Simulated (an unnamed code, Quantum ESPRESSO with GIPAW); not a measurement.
# From a shielding tensor to span, skew and asymmetry: 33S in Na3PS4

A GIPAW calculation (PBEsol, plane-wave PAW, Quantum ESPRESSO with GIPAW in a patched development version; no macroscopic shape term) gives this shielding tensor, in ppm and Cartesian axes, for one S site of Na3PS4 (atom 1; bound to PNa6; site symmetry 3m):

```
    222.49     -179.69      179.69
   -179.69      222.49     -179.69
    179.69     -179.69      222.49
```

The cell is the I-43m form of a database entry, atoms relaxed, static and at 0 K.

**Task.** Find the isotropic shielding, the principal values, span and skew, and the reduced anisotropy and asymmetry.

1. The isotropic value is a third of the trace: (222.49 + 222.49 + 222.49) / 3 = 222.5 ppm.

2. Line positions depend to first order on the symmetric part alone, (σ + σᵀ)/2, which here differs from the tensor by rounding at most. Less the isotropic value it is

```
      0.00     -179.69      179.69
   -179.69        0.00     -179.69
    179.69     -179.69        0.00
```

3. For this traceless matrix D, let p = tr(D²)/6 = 32288 and q = det(D)/2 = 5801920. With φ = arccos(q / p^(3/2)) / 3 = 0.00°, the eigenvalues are 2√p cos(φ + 120°·m): 359.4, -179.7 and -179.7. So σ11 = 42.8, σ22 = 42.8 and σ33 = 581.9 ppm.

4. Span Ω = σ33 − σ11 = 539.1 ppm. Skew κ = 3(σ_iso − σ22)/Ω = 1.00.

5. In the Haeberlen order, zz is the value farthest from σ_iso (581.9), yy the nearest (42.8). The reduced anisotropy is σ_zz − σ_iso = 359.4 ppm and η = (σ_yy − σ_xx)/(σ_zz − σ_iso) = 0.00. η = 0 and κ = ±1 follow from the axis through the site.

6. From the shielding alone, a static powder pattern of a rigid site is 539.1 ppm wide, with its peak 539.1 ppm from the most shielded edge; the quadrupolar coupling of this nucleus reshapes it and can swamp it.

Wall times in the study that this comes from, which may hold more runs than are used here (PBEsol, Na3PS4, 8 atoms, k-mesh 6×6×6, cutoff 75 Ry), all on 4 MPI ranks of Intel Xeon Platinum 8488C (Sapphire Rapids), shared host:

| program | run | wall time |
| --- | --- | --- |
| Quantum ESPRESSO's pw.x | SCF | 83 s |
| Quantum ESPRESSO's gipaw.x | NMR shieldings | 16 min |

Each time is that of one step. Some steps read the files of earlier runs, which need not all be listed here.

[Banner, clock, file and message-heading lines were taken out of the pw.x and gipaw.x logs.]

[Logs are printed without paths, hosts, clocks, repeated set-up lines and the standing remarks that a program may print on its own settings, such as how far it seeks lower states.]

[Hosts, paths, dates, database ids (printed as entryN), source tags and the programs' standing remarks are cut or masked in the printed files.]

[This study's Quantum ESPRESSO runs used a patched development version (8.0dev).]
